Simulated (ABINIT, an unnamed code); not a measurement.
# KRb2InF6 (Fm-3m): one start, several treatments of the self-energy, part 2 of 2

Aim: compare treatments of exchange, screening and correlation for the gap of KRb2InF6 (Fm-3m).

ABINIT 10.8.3; LDA and many-body steps on it, plane waves. Known limits of the many-body steps: not at the basis limit; no spin-orbit coupling; coarse k mesh.

So far. Step 5 (G0W0, Engel-Farid plasmon pole): Against G0W0 in ABINIT (2×2×2 mesh, 202 bands, screening to 141.5 eV, Godby-Needs plasmon pole), the gap moves by −0.025 eV. Step 6 (G0W0, Hybertsen-Louie plasmon pole): Against G0W0 in ABINIT (2×2×2 mesh, 202 bands, screening to 141.5 eV, Godby-Needs plasmon pole), the gap moves by +0.419 eV.

## (7) One-shot Hartree-Fock

This step: one-shot Hartree-Fock on LDA, plane waves, norm-conserving pseudopotentials.

run.abi reads:

```
acell 3*1.0 Angstrom
rprim 
  -0.000000000000 4.545515000000 4.545515000000
  4.545515000000 -0.000000000000 4.545515000000
  4.545515000000 4.545515000000 -0.000000000000
ntypat 4
znucl 19 37 49 9
natom 10
typat 1 2 2 3 4 4 4 4 4 4
xred 
  0.500000000000 0.500000000000 0.500000000000
  0.250000000000 0.250000000000 0.250000000000
  0.750000000000 0.750000000000 0.750000000000
  0.000000000000 -0.000000000000 -0.000000000000
  0.228000000000 0.228000000000 0.772000000000
  0.772000000000 0.772000000000 0.228000000000
  0.772000000000 0.228000000000 0.228000000000
  0.228000000000 0.772000000000 0.772000000000
  0.228000000000 0.772000000000 0.228000000000
  0.772000000000 0.228000000000 0.772000000000
pp_dirpath "pseudos"
pseudos "K.upf, Rb.upf, In.upf, F.upf"
ecut 36
ngkpt 2 2 2
nshiftk 1
shiftk 0 0 0
kptopt 1
chksymbreak 0
istwfk *1
occopt 1
irdwfk 1
optdriver 4
nband 49
gwcalctyp 5
ecutsigx 36
symsigma 1
nkptgw 2
kptgw 
  0.5000000000 0.0000000000 0.0000000000
  0.0000000000 0.0000000000 0.0000000000
bdgw 
  44 47
  43 48
ixc_sigma 40
fftgw 31
indata_prefix "in"
outdata_prefix "out"
tmpdata_prefix "tmp"
```

Run with:

```sh
> OMP_NUM_THREADS=1 mpirun -n 8 abinit run.abi > log
```

Numbers of over 12 decimals in the logs are rounded to 6 here.

Log:

```text
.Version 10.8.3 of ABINIT. v10.8.2 released Aug 2026.

 Symmetries : space group Fm -3 m (#225); Bravais cF (face-center cubic)
[... echo of the input left out ...]
== DATASET  1 ==================================================================
-   mpi_nproc: 8, omp_nthreads: 1 (-1 if OMP is not activated)

--- !DatasetInfo
iteration_state: {dtset: 1, }
dimensions: {natom: 10, nkpt: 3, mband: 49, nsppol: 1, nspinor: 1, nspden: 1, mpw: 13107, }
cutoff_energies: {ecut:  36.0, pawecutdg:  -1.0, }
[...]
Band     E0 <VxcDFT>   SigX SigC(E0)      Z dSigC/dE  Sig(E)    E-E0       E
[...]
47   7.409  -8.254  -3.378   0.000   1.000   0.000  -3.378   4.876  12.285
       48   7.409  -8.254  -3.378   0.000   1.000   0.000  -3.378   4.876  12.285

== END DATASET(S) ==============================================================
================================================================================

 -outvars: echo values of variables after computation  --------
           etotal      0.0000000000E+00
            nband          49
             nkpt           3
          spgroup         225
 [... the other variables as echoed above ...]

 Calculation completed.
```

This step gave:

```
quasiparticle gap on the points computed              : 16.80 eV
starting gap on the mesh                              : 5.266 eV
k of the valence top                                  : 0.5, 0, 0
k of the conduction bottom                            : 0, 0, 0
least direct quasiparticle gap on the computed points : 17.62 eV
```

Against G0W0 in ABINIT (2×2×2 mesh, 202 bands, screening to 141.5 eV, Godby-Needs plasmon pole), the gap moves by +7.864 eV.

## (8) Screening, 2×2×2 mesh, 202 bands, screening to 141.5 eV

This step: RPA screening on LDA, plane waves, norm-conserving pseudopotentials.

run.abi: that of step 7 with these lines changed.

```diff
@@ -31,16 +31,14 @@
 irdwfk 1
-optdriver 4
-nband 49
-gwcalctyp 5
-ecutsigx 36
-symsigma 1
-nkptgw 2
-kptgw 
-  0.5000000000 0.0000000000 0.0000000000
-  0.0000000000 0.0000000000 0.0000000000
-bdgw 
-  44 47
-  43 48
-ixc_sigma 40
-fftgw 31
+optdriver 3
+nband 202
+ecuteps 5.2
+inclvkb 2
+awtr 1
+symchi 1
+gwcalctyp 2
+nfreqre 16
+freqremax 40 eV
+nfreqim 8
+spmeth 1
+nomegasf 120
 indata_prefix "in"
```

Log:

```text
.Version 10.8.3 of ABINIT. v10.8.2 released Aug 2026.

 Symmetries : space group Fm -3 m (#225); Bravais cF (face-center cubic)
[... echo of the input left out ...]
== DATASET  1 ==================================================================
-   mpi_nproc: 8, omp_nthreads: 1 (-1 if OMP is not activated)

--- !DatasetInfo
iteration_state: {dtset: 1, }
dimensions: {natom: 10, nkpt: 3, mband: 202, nsppol: 1, nspinor: 1, nspden: 1, mpw: 13107, }
cutoff_energies: {ecut:  36.0, pawecutdg:  -1.0, }
electrons: {nelect:   9.00000000E+01, charge:   0.00000000E+00, occopt:   1.00000000E+00, tsmear:   1.00000000E-02, }

 SCREENING: Calculation of the susceptibility and dielectric matrices

 Based on a program developped by R.W. Godby, V. Olevano, G. Onida, and L. Reining.
 Incorporated in ABINIT by V. Olevano, G.-M. Rignanese, and M. Torrent.
.Using double precision arithmetic ; gwpc =  8

[... cell and pseudopotentials left out ...]
--------------------------------------------------------------------------------

 ==== K-mesh for the wavefunctions ====
 Number of points in the irreducible wedge :     3
[... list of points left out ...]
 Together with 48 symmetry operations and time-reversal symmetry
 yields     8 points in the full Brillouin Zone.

 ==== Q-mesh for the screening function ====
 Number of points in the irreducible wedge :     3
[... list of points left out ...]
 Together with 48 symmetry operations and time-reversal symmetry
 yields     8 points in the full Brillouin Zone.

 setmesh: FFT mesh size selected  =    45x   45x   45
          total number of points  =        91125

 vcoul_init : cutoff-mode = AUXILIARY_FUNCTION
 q-points for optical limit:   1
     1)      0.000010    0.000020    0.000030

- screening: taking advantage of time-reversal symmetry
- Maximum band index for partially occupied states nbvw = 45
- Remaining bands to be divided among processors   nbcw = 157
- Number of bands treated by each node ~19

 Number of electrons calculated from density =   90.0000; Expected =   90.0000
 average of density, n =  0.071001
 r_s =    1.4981
 omega_plasma =   25.7033 [eV]

 calculating chi0 at frequencies [eV] :
  1    0.000000E+00    0.000000E+00
  2    2.666667E+00    0.000000E+00
  3    5.333333E+00    0.000000E+00
[...]
23    0.000000E+00    6.546184E+01
 24    0.000000E+00    9.217098E+01

--------------------------------------------------------------------------------
  q-point number  1        q = ( 0.000000, 0.000000, 0.000000) [r.l.u.]
--------------------------------------------------------------------------------
[... chi0 elements left out ...]
  [... further frequencies ...]

 No. of calculated frequencies >  15, stop printing
 For q-point:  0.000010 0.000020 0.000030
  dielectric constant =   2.0778
  dielectric constant without local fields =   2.2881

  Average fulfillment of the sum rule on Im[epsilon] for q-point    1 :     46.39  [%]
[... wings left out ...]
  q-point number  2        q = ( 0.500000, 0.000000, 0.000000) [r.l.u.]
--------------------------------------------------------------------------------
[... chi0 elements left out ...]
  [... further frequencies ...]

 No. of calculated frequencies >  15, stop printing
  Average fulfillment of the sum rule on Im[epsilon] for q-point    2 :     50.97  [%]

 [... 1 further q-points ...]
```

This step gave:

```
ε∞ with local fields, on this mesh, along the program's q direction : 2.078
the same without local fields                                       : 2.288
plasma frequency                                                    : 25.70 eV
plane waves in the screening matrix                                 : 725
```

## (9) G0W0, contour deformation

This step: G0W0 on LDA, plane waves, norm-conserving pseudopotentials.

run.abi: that of step 8 with these lines changed.

```diff
@@ -31,14 +31,17 @@
 irdwfk 1
-optdriver 3
+optdriver 4
 nband 202
+gwcalctyp 2
+ecutsigx 36
+symsigma 1
+nkptgw 2
+kptgw 
+  0.5000000000 0.0000000000 0.0000000000
+  0.0000000000 0.0000000000 0.0000000000
+bdgw 
+  44 47
+  43 48
 ecuteps 5.2
-inclvkb 2
-awtr 1
-symchi 1
-gwcalctyp 2
-nfreqre 16
-freqremax 40 eV
-nfreqim 8
-spmeth 1
-nomegasf 120
+irdscr 1
+gwmem 01
 indata_prefix "in"
```

Log:

```text
.Version 10.8.3 of ABINIT. v10.8.2 released Aug 2026.

 Symmetries : space group Fm -3 m (#225); Bravais cF (face-center cubic)
[... echo of the input left out ...]
== DATASET  1 ==================================================================
-   mpi_nproc: 8, omp_nthreads: 1 (-1 if OMP is not activated)

--- !DatasetInfo
iteration_state: {dtset: 1, }
dimensions: {natom: 10, nkpt: 3, mband: 202, nsppol: 1, nspinor: 1, nspden: 1, mpw: 13107, }
cutoff_energies: {ecut:  36.0, pawecutdg:  -1.0, }
[...]
Band     E0 <VxcDFT>   SigX SigC(E0)      Z dSigC/dE  Sig(E)    E-E0       E
[...]
48   7.409  -8.254  -3.378  -2.494   0.891  -0.123  -6.132   2.122   9.531
       48   0.000   0.000   0.000  -0.000   0.000   0.000  -0.000  -0.000  -0.000

== END DATASET(S) ==============================================================
================================================================================

 -outvars: echo values of variables after computation  --------
           etotal      0.0000000000E+00
            nband         202
             nkpt           3
          spgroup         225
 [... the other variables as echoed above ...]

 Calculation completed.
```

Numbers from this step:

* G0W0 gap on the points computed: 8.897 eV
* starting gap on the mesh: 5.266 eV
* k of the valence top: 0.5, 0, 0
* k of the conduction bottom: 0, 0, 0
* least direct G0W0 gap on the computed points: 9.17 eV

Against G0W0 in ABINIT (2×2×2 mesh, 202 bands, screening to 141.5 eV, Godby-Needs plasmon pole), the gap moves by −0.037 eV.

## (10) Side by side

```csv
run,mesh,bands,screening cutoff (eV),DFT gap (eV),gap on the mesh (eV),direct (eV),ε∞ used
"G0W0, Godby-Needs plasmon pole",2×2×2,202,141.5,5.266,8.934,9.229,2.07
"G0W0, Engel-Farid plasmon pole",2×2×2,202,141.5,5.266,8.909,9.235,2.07
"G0W0, Hybertsen-Louie plasmon pole",2×2×2,202,141.5,5.266,9.353,9.913,2.07
one-shot Hartree-Fock,2×2×2,-,-,5.266,16.798,17.620,-
"G0W0, contour deformation",2×2×2,202,141.5,5.266,8.897,9.170,2.08
```

## (11) Outcome

```yaml
g0w0_godby_needs_plasmon_pole: 8.934 eV
g0w0_engel_farid_plasmon_pole: 8.909 eV
g0w0_hybertsen_louie_plasmon_pole: 9.353 eV
one_shot_hartree_fock: 16.798 eV
g0w0_contour_deformation: 8.897 eV
known_limits: not at the basis limit; no spin-orbit coupling; coarse k mesh
```

**Reading.** G0W0, Engel-Farid plasmon pole: −0.025 eV against G0W0, Godby-Needs plasmon pole. G0W0, Hybertsen-Louie plasmon pole: +0.419 eV against G0W0, Godby-Needs plasmon pole. One-shot Hartree-Fock: +7.864 eV against G0W0, Godby-Needs plasmon pole. G0W0, contour deformation: −0.037 eV against G0W0, Godby-Needs plasmon pole. Bare exchange alone opens the gap to 16.80 eV; against G0W0, correlation takes back 7.86 eV. Bands and cutoff are finite, so the gap is not at the basis limit. The miss can reach some tenths of an eV and take either sign; the mesh is an error of its own. In the G0W0 runs levels were corrected at 2 k points alone, so a gap called «on the mesh» is the least over those, and an edge elsewhere would be missed. The 2×2×2 mesh is coarse for this cell, which bears on the long-range parts of exchange and screening. The many-body steps are scalar-relativistic: spin-orbit coupling is not in them.

[Paths, hosts, dates, memory and timing lines, banners, echoed tables and standing remarks are left out of the program output.]

[Logs are printed without paths, hosts, clocks, repeated set-up lines and the standing remarks that a program may print on its own settings, such as how far it seeks lower states.]

[Runs of the session that timed out or met a known fault of the program may be left out.]

[Hosts, paths, dates, database ids (printed as entryN), source tags and the programs' standing remarks are cut or masked in the printed files.]

[G0W0 gaps are taken among the corrected bands and points alone; a level outside them can change the order at an edge.]

[Where the unnamed code stands beside ABINIT at settings called matched, ABINIT's density can come from a denser mesh and the files from another edition; pairs whose starting gaps differed by over 0.03 eV were left out, so agreement reads better than it is.]
